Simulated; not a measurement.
# PdS2 (layers cut from the bulk crystal): the gap up the ladder of methods

Wanted: a ladder of band gaps for PdS2 (layers cut from the bulk crystal), cheapest first.

Main program and level: unnamed code; density functionals, hybrids and G0W0, plane waves, PAW.

### Step 1. Set-up

The cell holds 6 atoms: 4 S and 2 Pd. Its edges and angles: a = 5.359 Å, b = 5.474 Å, c = 25.800 Å, α = 90.0°, β = 90.0°, γ = 90.0°. It derives from PdS2. Vacuum lies along c.

As a file:

```cif
data_structure
_symmetry_space_group_name_H-M 'P 1'
_symmetry_Int_Tables_number 1
_cell_length_a 5.3590
_cell_length_b 5.4736
_cell_length_c 25.8000
_cell_angle_alpha 90.000
_cell_angle_beta 90.000
_cell_angle_gamma 90.000
_cell_volume 756.78
loop_
_atom_site_label
_atom_site_type_symbol
_atom_site_fract_x
_atom_site_fract_y
_atom_site_fract_z
_atom_site_occupancy
S1 S 0.39607 0.88828 0.47486 1
S2 S 0.10393 0.38828 0.47486 1
Pd3 Pd 0.50000 0.50000 0.50000 1
Pd4 Pd 0.00000 0.00000 0.50000 1
S5 S 0.60393 0.11172 0.52514 1
S6 S 0.89607 0.61172 0.52514 1
```

The structure was relaxed with PBEsol-D3(BJ). The runs that relaxed it are not among those shown. The default PAW set here is soft_2. Its files were made with PBE. The Coulomb interaction is cut off across the vacuum.

### Step 2. PBEsol on the 4×4×1 mesh

The cheap functional maps the bands first; the places of the edges decide which points the dearer methods must see.

This step: DFT, PBEsol, plane waves, PAW.

input.yaml

```yaml
crystal:
  lattice:
    - [5.3589725891, 0.0, 0.0]
    - [0.0, 5.4735729387, 0.0]
    - [0.0, 0.0, 25.8]
  atoms:
    - { symbol: S, position: [0.396071187, 0.8882803099, 0.4748556201] }
    - { symbol: S, position: [0.103928813, 0.3882803099, 0.4748556201] }
    - { symbol: Pd, position: [0.5, 0.5, 0.5] }
    - { symbol: Pd, position: [0.0, 0.0, 0.5] }
    - { symbol: S, position: [0.603928813, 0.1117196901, 0.5251443799] }
    - { symbol: S, position: [0.896071187, 0.6117196901, 0.5251443799] }
  periodic: [true, true, false]
kpoints:
  mp_grid: { grid: [4, 4, 1] }
  band_path:
    path: [[0, 0, 0], [0.5, 0, 0], [0.5, 0.5, 0], [0, 0.5, 0], [0, 0, 0]]
    npoints: 10
hamiltonian:
  xc: pbesol
scf:
  occupations: { method: fermi_dirac, width: 0.02 }
  n_extra_bands: 6
output:
  eigenvalues: true
  forces: true
  stress: true
  write_density: true
  write_potential: true
  elf: true
  volumetric_format: npy
```

Run with:

```console
$ dft run input.yaml --threads 4 --pin off --max-ram 17510MiB --backend cpu --events-out ev --progress --plain --runs-dir out
```

Numbers of over 12 decimals in the logs are rounded to 6 here.

The log of the run:

```text
scf.n_extra_bands = 6 over 30 filled bands (N_el = 60.0): the run solves 36 bands
Engine: dft, aarch64-unknown-linux-gnu
Pseudopotentials: kind: paw
Pseudopotential: S, paw, valence charge 6, recommended cutoff 420 eV (normal), S.paw
Pseudopotential: Pd, paw, valence charge 18, recommended cutoff 420 eV (normal), Pd.paw
Functional definition: PBEsol
  exchange = pbesol_x
  correlation = pbesol_c
Crystal: 6 atoms, lattice volume = 756.784 Å³
Basis set: ecut = 420 eV, 14725 PW (Γ), exchange–correlation on 72×80×360 points (8 copies of the dense FFT grid, shifted against one another)
Bands: 36, of which v1, the nominal top of the filled ones, is band 30 counted from 1 (29 counted from 0)
Symmetry: 4 space group operations
Space group: P21/c (ITA 14), of the structure as read, at distance tolerance 9.1e-5 Å
k-points: 9 of 16
Non-local potential: S, projectors of the file, l = 0: 2, l = 1: 2, l = 2: 2
Non-local potential: Pd, projectors of the file, l = 0: 2, l = 1: 2, l = 2: 2, l = 3: 1
PAW form: soft (Blöchl's): semilocal exchange-correlation on the pseudo side does not see the compensation charge
PAW frozen core: S, regenerated for the run's functional, and the local potential with it (the file was generated under x = pbe(κ = 0.804, μ = 0.219515), c = pbe(β = 0.066725))
PAW frozen core: Pd, regenerated for the run's functional, and the local potential with it (the file was generated under x = pbe(κ = 0.804, μ = 0.219515), c = pbe(β = 0.066725))
PAW one-centre angular grid: S, 110 points (default); XC on 64 Gauss nodes
PAW one-centre angular grid: Pd, 590 points (default); XC on 64 Gauss nodes
Initial density: superposition of atomic densities (neutral atoms: chi_scale 0, normalization atom), corrected by the library's trained network
Initial wavefunctions: pseudopotential atomic-orbital guess
Functional: x = pbesol(κ = 0.804, μ = 0.123457), c = pbesol(β = 0.046)
SCF iter   1: F=—  HF=-17354.609732 eV  |F-HF|=—  |Δ(HF+E_count)|=         —  Δρ=2.57e-3  dr2=3.92e-2  ethr=1.77e-3  ⟨swp⟩=17.1  Hψ=2531  notcnv=0
preconditioner: auto → Resta (q_TF=auto, 1.788 Å⁻¹)  ε∞=2.2  [insulator: Δε(μ)=1.428 eV  Ē_g=8.219 eV  σ=0.020 eV  W_gap=1.00  n_scr=78 (ndim 8)  ℏωp=9.0 eV  f_vac=0.806  D(μ)=0.00/eV (n_scr^D=0)  ε∞_Penn≈2.2  vacuum switching on, ρ_ref=4.9e-3 e/Å³]
SCF iter   2: F=—  HF=-17354.607370 eV  |F-HF|=—  |Δ(HF+E_count)|=   2.36e-3  Δρ=1.45e-3  dr2=1.83e-2  ethr=6.53e-5  ⟨swp⟩=3.2  Hψ=892  notcnv=0  defer=18
SCF iter   3: F=—  HF=-17354.605174 eV  |F-HF|=—  |Δ(HF+E_count)|=   2.20e-3  Δρ=7.57e-4  dr2=3.23e-3  ethr=3.05e-5  ⟨swp⟩=2.7  Hψ=590  notcnv=0  defer=18
SCF iter   4: F=—  HF=-17354.605271 eV  |F-HF|=—  |Δ(HF+E_count)|=   9.65e-5  Δρ=3.23e-4  dr2=5.39e-4  ethr=5.38e-6  ⟨swp⟩=2.7  Hψ=572  notcnv=0  defer=18
SCF iter   5: F=—  HF=-17354.605410 eV  |F-HF|=—  |Δ(HF+E_count)|=   1.39e-4  Δρ=5.28e-5  dr2=1.50e-5  ethr=8.98e-7  ⟨swp⟩=3.1  Hψ=685  notcnv=0  defer=18
SCF iter   6: F=—  HF=-17354.605292 eV  |F-HF|=—  |Δ(HF+E_count)|=   1.18e-4  Δρ=1.91e-5  dr2=2.42e-6  ethr=2.50e-8  ⟨swp⟩=2.9  Hψ=654  notcnv=0  defer=18
SCF iter   7: F=-17354.605292 eV  HF=-17354.605292 eV  |F-HF|=5.52e-9  |Δ(HF+E_count)|=   7.35e-9  Δρ=3.43e-6  dr2=7.82e-8  ethr=1.67e-10  ⟨swp⟩=24.7  Hψ=4309  notcnv=0
SCF 1 converged in 7 iterations: F = -17354.605292 eV  dr2 = 7.82e-8
[...]
NSCF: frozen V_eff on 41 k-points
SCF converged after 7 iterations
Free energy (F): -17354.605292 eV
Harris-Foulkes:  -17354.605292 eV  (|F-HF|=5.52e-9)
Internal energy: -17354.605292 eV  (E = F + TS)
E sigma→0 (E₀):  -17354.605292 eV
Fermi energy:    -4.889393 eV
--- Per-component energies (eV) ---
  E_band       = -1490.886900
  E_kinetic    = 1455.645904
  E_local      = -69084.401575  (includes V_loc(G=0)·N_el)
  E_nonlocal   = 552.463598
  E_hartree    = 33517.731834
  E_xc         = -718.959276
  E_vxc        = -770.533310  (∫ρ·V_xc dr)
  E_paw        = -9706.346587  (= ΣΔE_a)
  E_vpaw       = -679.530044  (= ΣTr[D̂ρ^β])
  E_aug_tail   = 0.000397  (compensation charges beyond the density's cutoff)
  E_ewald      = 26628.407566
  E_core_change = 0.852845  (= ΣΔE_core)
  E_smearing   = -0.000000  (= −TS)
  E_closure    = -0.000000  (closes the sum)
  Σ components = -17354.605292   (vs F -17354.605292, Δ=0.00e0)
--- Forces (eV/Å), atoms counted from 1 ---
  atom   1  S      0.00773587     0.00151391    -0.00720118
  atom   2  S     -0.00773587     0.00151391    -0.00720118
  atom   3  Pd     0.00000000     0.00000000     0.00000000
  atom   4  Pd     0.00000000    -0.00000000     0.00000000
  atom   5  S     -0.00773587    -0.00151391     0.00720118
  atom   6  S      0.00773587    -0.00151391     0.00720118
  max |Σ_I F_I| component: 0.00e0 eV/Å
--- 2D stress c σ (N/m, compression-positive) ---
        0.486081       0.000000       0.000000
        0.000000       0.505791       0.000000
        0.000000       0.000000       0.000000
  P = ½ c Tr σ = 0.4959 N/m
--- Band table (eV; the first three rows and the last of 9) ---
  k-point 0: bands = [... 26 lower, -7.1378, -6.4944, -6.4349, -5.5899, -3.3842, -3.1912, -2.9456, -2.2420, ... 2 higher]
  k-point 1: bands = [... 26 lower, -7.1560, -6.6857, -6.4097, -5.6740, -3.5812, -3.5283, -3.0397, -2.3238, ... 2 higher]
  k-point 2: bands = [... 26 lower, -6.8970, -6.8970, -5.8844, -5.8844, -3.6737, -3.6737, -2.9617, -2.9617, ... 2 higher]
  k-point 8: bands = [... 26 lower, -6.9536, -6.9536, -6.5175, -6.5175, -4.1958, -4.1958, -2.1052, -2.1052, ... 2 higher]
```

Run time: 15 s. Hardware: 4 threads of Arm Neoverse V1, shared host; peak memory 1.2 GiB.

Reading the cycles: dr2 is the Hartree energy of the density residual (eV), the measure of convergence; HF is the Harris–Foulkes estimate of the energy, which meets the free energy F at convergence.

This step gave:

- filled bands: 30
- gap: 1.388 eV
- valence top at: k = (0.300, 0.000, 0.000)
- conduction bottom at: S
- least direct gap: 1.704 eV
- cell height: 25.8 Å
- thickness between outer atoms: 1.297 Å
- ionisation potential (top face): 5.583 eV
- electron affinity (top face): 4.196 eV

The gap is indirect, with the least direct gap 0.32 eV higher.

### Step 3. PBEsol+SOC on the 4×4×1 mesh

The many-body steps leave out spin-orbit coupling, so its effect is taken from a two-component run, with twice the bands.

This step: DFT, PBEsol with spin-orbit coupling, plane waves, PAW.

input.yaml, the sections that differ from step 2:

```yaml
kpoints:
  mp_grid: { grid: [4, 4, 1] }
  band_path:
    path:
      - [0.0, 0.0, 0.0]
      - [0.5, 0.0, 0.0]
      - [0.5, 0.5, 0.0]
      - [0.0, 0.5, 0.0]
      - [0.3, 0.0, 0.0]
      - [0.4, 0.0, 0.0]
    npoints: 1
scf:
  occupations: { method: fixed }
  n_extra_bands: 12
magnetization:
  noncollinear: true
  spin_orbit: true
output:
  eigenvalues: true
  forces: true
  stress: true
# crystal, hamiltonian: as in step 2
```

The log of the run:

```text
[...]
non-collinear run that drives no moment, with spin-orbit: no starting moment large enough to seed its density (crystal.atoms[].spin), no starting occupations that ask for one, no magnetisation constraint and no magnetic field, so the semilocal B_xc is pinned to zero
Crystal: 6 atoms, lattice volume = 756.784 Å³
Basis set: ecut = 420 eV, 14725 PW (Γ), exchange–correlation on 72×80×360 points (8 copies of the dense FFT grid, shifted against one another)
Bands: 72, of which v1, the nominal top of the filled ones, is band 60 counted from 1 (59 counted from 0)
Symmetry: 4 space group operations + 4 with time reversal
[...]
k-points: 9 of 16
Projection manifold: j_resolved (fully-relativistic pseudo-atomic orbitals)
[...]
atom   2  S     -0.00525087    -0.00079416    -0.00970156
  atom   3  Pd    -0.00000000     0.00000000     0.00000000
  atom   4  Pd    -0.00000000     0.00000000     0.00000000
  atom   5  S     -0.00525087     0.00079416     0.00970156
  atom   6  S      0.00525087     0.00079416     0.00970156
  max |Σ_I F_I| component: 0.00e0 eV/Å
--- 2D stress c σ (N/m, compression-positive) ---
        0.487774       0.000000       0.000000
        0.000000       0.508139       0.000000
        0.000000       0.000000       0.000000
  P = ½ c Tr σ = 0.4980 N/m
--- Band table (eV; the first three rows and the last of 9) ---
  k-point 0: bands = [... 56 lower, -6.4052, -6.4052, -5.5814, -5.5814, -3.3839, -3.3839, -3.1923, -3.1923, ... 8 higher]
  k-point 1: bands = [... 56 lower, -6.4032, -6.4032, -5.6671, -5.6671, -3.6021, -3.6021, -3.5064, -3.5064, ... 8 higher]
  k-point 2: bands = [... 56 lower, -5.8824, -5.8824, -5.8824, -5.8824, -3.6719, -3.6719, -3.6719, -3.6719, ... 8 higher]
  k-point 8: bands = [... 56 lower, -6.5279, -6.5279, -6.5082, -6.5082, -4.2109, -4.2109, -4.1710, -4.1710, ... 8 higher]
[key lines of the parts left out:]
SCF converged after 9 iterations
Magnetization: |M| = 0.0000 μB,  M = (+0.0000, +0.0000, +0.0000) μB
Free energy (F): -17358.676816 eV
Fermi energy:    -5.581370 eV
```

Run time: 70 s. Hardware: 4 threads; peak memory 3.1 GiB; 4.6 min of CPU time.

This step gave:

```
gap                             : 1.369 eV
valence top at                  : k = (0.300, 0.000, 0.000)
conduction bottom at            : S
least direct gap                : 1.701 eV
cell height                     : 25.8 Å
thickness between outer atoms   : 1.297 Å
ionisation potential (top face) : 5.580 eV
electron affinity (top face)    : 4.211 eV
```

The gap stands −0.02 eV against PBEsol.

### Step 4. HSE06 on the 2×2×1 mesh

The screened hybrid is the usual rung above semilocal functionals: a quarter of exact exchange, cut off beyond a few ångström.

This step: DFT, HSE06, plane waves, PAW.

Changes to input.yaml since step 3:

```diff
@@ -14,3 +14,3 @@
 kpoints:
-  mp_grid: { grid: [4, 4, 1] }
+  mp_grid: { grid: [2, 2, 1] }
   band_path:
@@ -25,12 +25,11 @@
 hamiltonian:
-  xc: pbesol
+  xc: hse06
 scf:
   occupations: { method: fixed }
-  n_extra_bands: 12
-magnetization:
-  noncollinear: true
-  spin_orbit: true
+  n_extra_bands: 6
 output:
   eigenvalues: true
-  forces: true
-  stress: true
+  write_density: true
+  write_potential: true
+  elf: true
+  volumetric_format: npy
```

The log of the run:

```text
[...]
exact exchange: scf.exx.singularity resolves to wigner_seitz, which cuts the screened interaction at the faces of the exchange supercell's Wigner-Seitz cell, so that each pair interacts once, at the shortest of its separations (the periodic images that this leaves out come, for a point-like exchange hole, to about 0.002 eV on a filled level). The cut falls within the interaction's reach, and what an exchange supercel [...]
[...]
--- Band table (eV) ---
  k-point 0: bands = [... 26 lower, -8.2314, -7.3819, -7.3408, -6.3340, -3.1018, -2.5764, -2.3836, -1.8112, ... 2 higher]
  k-point 1: bands = [... 26 lower, -7.8724, -7.8724, -6.5631, -6.5631, -3.2645, -3.2645, -2.4229, -2.4229, ... 2 higher]
  k-point 2: bands = [... 26 lower, -8.1229, -8.1229, -6.4528, -6.4528, -3.4656, -3.4656, -1.8492, -1.8492, ... 2 higher]
  k-point 3: bands = [... 26 lower, -7.8196, -7.8196, -7.1417, -7.1417, -3.8341, -3.8341, -1.4861, -1.4861, ... 2 higher]
  the weakly bound empty levels are not read free of the cell's end (exact_exchange)
[key lines of the parts left out:]
Free energy (F): -17562.905809 eV
Fermi energy:    -6.334033 eV
```

Elapsed: 1.9 min, on 4 threads; peak memory 1.6 GiB.

Numbers from this step:

```yaml
gap: 2.433 eV
valence_top_at: k = (0.300, 0.000, 0.000)
conduction_bottom_at: S
least_direct_gap: 2.746 eV
ionisation_potential_top_face: 6.267 eV
electron_affinity_top_face: 3.834 eV
```

The gap stands +1.05 eV against PBEsol.

### Step 5. G0W0@PBEsol, 2×2×1 mesh, 607 empty bands, screening to 50 eV

Now the one-shot GW correction: screening in the RPA, then the self-energy of the levels asked for.

This step: G0W0 on PBEsol, plane waves, PAW.

Changes to input.yaml since step 4:

```diff
@@ -15,21 +15,12 @@
   mp_grid: { grid: [2, 2, 1] }
-  band_path:
-    path:
-      - [0.0, 0.0, 0.0]
-      - [0.5, 0.0, 0.0]
-      - [0.5, 0.5, 0.0]
-      - [0.0, 0.5, 0.0]
-      - [0.3, 0.0, 0.0]
-      - [0.4, 0.0, 0.0]
-    npoints: 1
 hamiltonian:
-  xc: hse06
+  xc: pbesol
 scf:
   occupations: { method: fixed }
-  n_extra_bands: 6
-output:
-  eigenvalues: true
-  write_density: true
-  write_potential: true
-  elf: true
-  volumetric_format: npy
+  convergence: { dr2_threshold: 1.0e-10 }
+gw:
+  n_empty_bands: 607
+  ecut_chi: 50.0
+  qp_bands: [v2, c2]
+  qp_kpoints: band_edges
+  screening: { model: contour_deformation }
```

The log of the run:

```text
[...]
Crystal: 6 atoms, lattice volume = 756.784 Å³
Basis set: ecut = 420 eV, 14725 PW (Γ)
Bands: 36, of which v1, the nominal top of the filled ones, is band 30 counted from 1 (29 counted from 0)
[... 1 set-up line as in the run before ...]
[...]
k-points: 4
[...]
2    32     -3.9309   -15.1817    -3.1243   -19.2276  0.7009    -2.9603    -3.0093  root *
     3    29     -6.5533   -18.0241     2.5795   -15.1895  0.6782    -6.8122    -6.8083  root
     3    30     -6.5533   -18.0241     2.5795   -15.1895  0.6782    -6.8122    -6.8083  root
     3    31     -4.2860   -19.5119    -2.8336   -23.3973  0.6969    -3.1726    -3.2342  root
     3    32     -4.2860   -19.5119    -2.8336   -23.3973  0.6969    -3.1726    -3.2342  root
[key lines of the parts left out:]
SCF converged after 9 iterations
Free energy (F): -17354.520755 eV
Fermi energy:    -5.647866 eV
```

The job ended after 3.1 min (4 threads; peak memory 6.1 GiB).

Numbers from this step:

- bands summed: 637
- plane waves in the screening matrix: 597
- G0W0 gap on the mesh: 2.610 eV
- k of the valence top: 0, 0, 0
- k of the conduction bottom: -0.5, -0.5, 0
- starting gap on the mesh: 1.362 eV
- least direct G0W0 gap on the computed points: 2.965 eV

The gap on the mesh goes from 1.36 eV to 2.61 eV, a correction of +1.25 eV. Between the two edge states, bare exchange in place of the xc potential would open the gap by 7.34 eV, and correlation takes back 6.09 eV. The start differs from the 1.39 eV found before because the density comes from another mesh.

### Step 6. All levels together

Times are wall times on 4 threads of Arm Neoverse V1, shared host, good to a factor of about two. G0W0 rows are gaps on the mesh, lowered by the amount that the mesh misses the start's edges, a rough step that assumes the same correction there, and left as they are where G0W0 moved an edge. Each GW time includes its own self-consistent start, and the row with a band path holds that path's cost.

| level | mesh | empty bands, cutoff | gap (eV) | least direct gap (eV) | time |
| --- | --- | --- | --- | --- | --- |
| PBEsol | 4×4×1 | - | 1.39 | 1.70 | 15 s |
| PBEsol+SOC | 4×4×1 | - | 1.37 | 1.70 | 70 s |
| HSE06 | 2×2×1 | - | 2.43 | 2.75 | 1.9 min |
| G0W0@PBEsol | 2×2×1 | 607, 50 eV | 2.61 | - | 3.1 min |

### Step 7. What came out

| Item | Value |
| --- | --- |
| PBEsol | 1.39 eV |
| PBEsol+SOC | 1.37 eV |
| HSE06 | 2.43 eV |
| G0W0@PBEsol | 2.61 eV (637 bands) |
| how G0W0 is read | gap on the mesh, lowered by the amount that the mesh misses the start's edges, a rough step that assumes the same correction there |
| known limits | not at the basis limit; coarse mesh for a sheet; no spin polarisation; d states lean on the start; no spin-orbit coupling |

**Reading.** The lowest rung within 0.25 eV of G0W0@PBEsol is HSE06 (2.43 eV). Of the functionals, HSE06 lies nearest G0W0@PBEsol (−0.18 eV). Spin-orbit coupling changes the PBEsol gap by −0.02 eV; only rows marked SOC hold it. Bands and cutoff are finite, so the gap is not at the basis limit. The miss can reach some tenths of an eV and take either sign; the mesh is an error of its own. Mesh or cutoff lie under what a gap needs, so these runs test behaviour and cost; their gaps are not to be quoted. The mesh in the plane is coarse for a sheet; gap and any exciton binding can still move on denser ones. The runs have no spin polarisation. For a closed low-spin shell that is the natural state; where a d or f shell is open it is a constraint, and the gap is then not the crystal's own. With d states at the gap, one-shot GW leans hard on its start.

[Paths, hosts, dates, memory and timing lines, banners, echoed tables and standing remarks are left out of the program output.]

[Logs are printed without paths, hosts, clocks, repeated set-up lines and the standing remarks that a program may print on its own settings, such as how far it seeks lower states.]

[Runs of the session that timed out or met a known fault of the program may be left out.]

[Cells called generated may have been cut or substituted from an entry of the Crystallography Open Database or the Materials Project.]

[Hosts, paths, dates, database ids (printed as entryN), source tags and the programs' standing remarks are cut or masked in the printed files.]
